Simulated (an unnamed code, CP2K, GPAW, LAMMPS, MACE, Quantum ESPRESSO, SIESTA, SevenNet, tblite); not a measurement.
**Other levels on liquid 37SiO2-42B2O3-11CaO-11Na2O (mol %) at 2300 K (71 atoms)**

Density of this cell: 2.36 g/cm³. The cell holds 71 atoms: 7 Si, 16 B, 2 Ca, 4 Na and 42 O. Its edges and angles: a = 9.484 Å, b = 9.484 Å, c = 9.484 Å, α = 90.0°, β = 90.0°, γ = 90.0°. 71 atoms (7 Si, 16 B, 2 Ca, 4 Na, 42 O) placed at random at 2.21 g/cm³, melted at 3000 K for 20 ps at fixed volume with the Buckingham and Coulomb pair potential of Guillot and Sator (Geochim. Cosmochim. Acta 71, 1249 (2007)) with the boron terms of Wang et al. (J. Non-Cryst. Solids 498, 294 (2018)). Snapshot at the end of a hold of 10 ps at 2300 K and zero pressure.

Geometry: as built.

The reference, a calculation:

| Item | Value |
| --- | --- |
| method | Kohn-Sham DFT, PBE, SSSP efficiency 1.3.0 pseudopotentials, plane waves (Quantum ESPRESSO 7.5); sssp-pbe-1.3.0-efficiency, cutoffs 60/480 Ry, Γ point |
| r.m.s. force component | 1.906 eV/Å |
| longest force | 7.76 eV/Å |
| pressure | -5.419 GPa |
| gap (highest filled to lowest empty level) | 0.8768 eV |
| time | 3.2 min on 2 MPI ranks of Arm Neoverse V2, shared host |
| CPU time | 6.4 min |

Runs, in no order:
A. tblite GFN2-xTB: GFN2-xTB tight binding, diagonalisation
B. GPAW PBE, LCAO dzp, h 0.18 Å: Kohn-Sham DFT, PBE, PAW, atomic orbitals (dzp)
C. CP2K PBE, DZVP-UZH, 800/50 Ry, OT CG: Kohn-Sham DFT, PBE, GTH-PBE pseudopotentials, Gaussian and plane waves, DZVP-MOLOPT (UZH set), orbital transformation
D. tblite GFN1-xTB: GFN1-xTB tight binding, diagonalisation
E. SIESTA PBE, SZ, shift 0.01 Ry, mesh 500 Ry: Kohn-Sham DFT, PBE, PseudoDojo 0.4.1 norm-conserving pseudopotentials (converted to PSML), numerical atomic orbitals (SZ), diagonalisation

**Question.** Rank the runs by how far their forces lie from the reference's, least first.

C, B, D, A, E.

```
                                          run  Δ force, r.m.s. (meV/Å)  share of r.m.s. force (%)
      C. CP2K PBE, DZVP-UZH, 800/50 Ry, OT CG                      139                       7.31
              B. GPAW PBE, LCAO dzp, h 0.18 Å                      292                       15.3
                           D. tblite GFN1-xTB                      573                       30.1
                           A. tblite GFN2-xTB                      824                       43.3
E. SIESTA PBE, SZ, shift 0.01 Ry, mesh 500 Ry                     1359                       71.3
```

Periodic xTB results under one method name differ between programs and library versions. The network of bonds at the start is that of the classical potential that made the cell, and needn't be the one that DFT or experiment would give. The electronic-structure runs sample only Γ, in a cell whose shortest periodic width is 9 Å.

[Logs are printed without paths, hosts, clocks, repeated set-up lines and the standing remarks that a program may print on its own settings, such as how far it seeks lower states.]

[Hosts, paths, dates, database ids (printed as entryN), source tags and the programs' standing remarks are cut or masked in the printed files.]
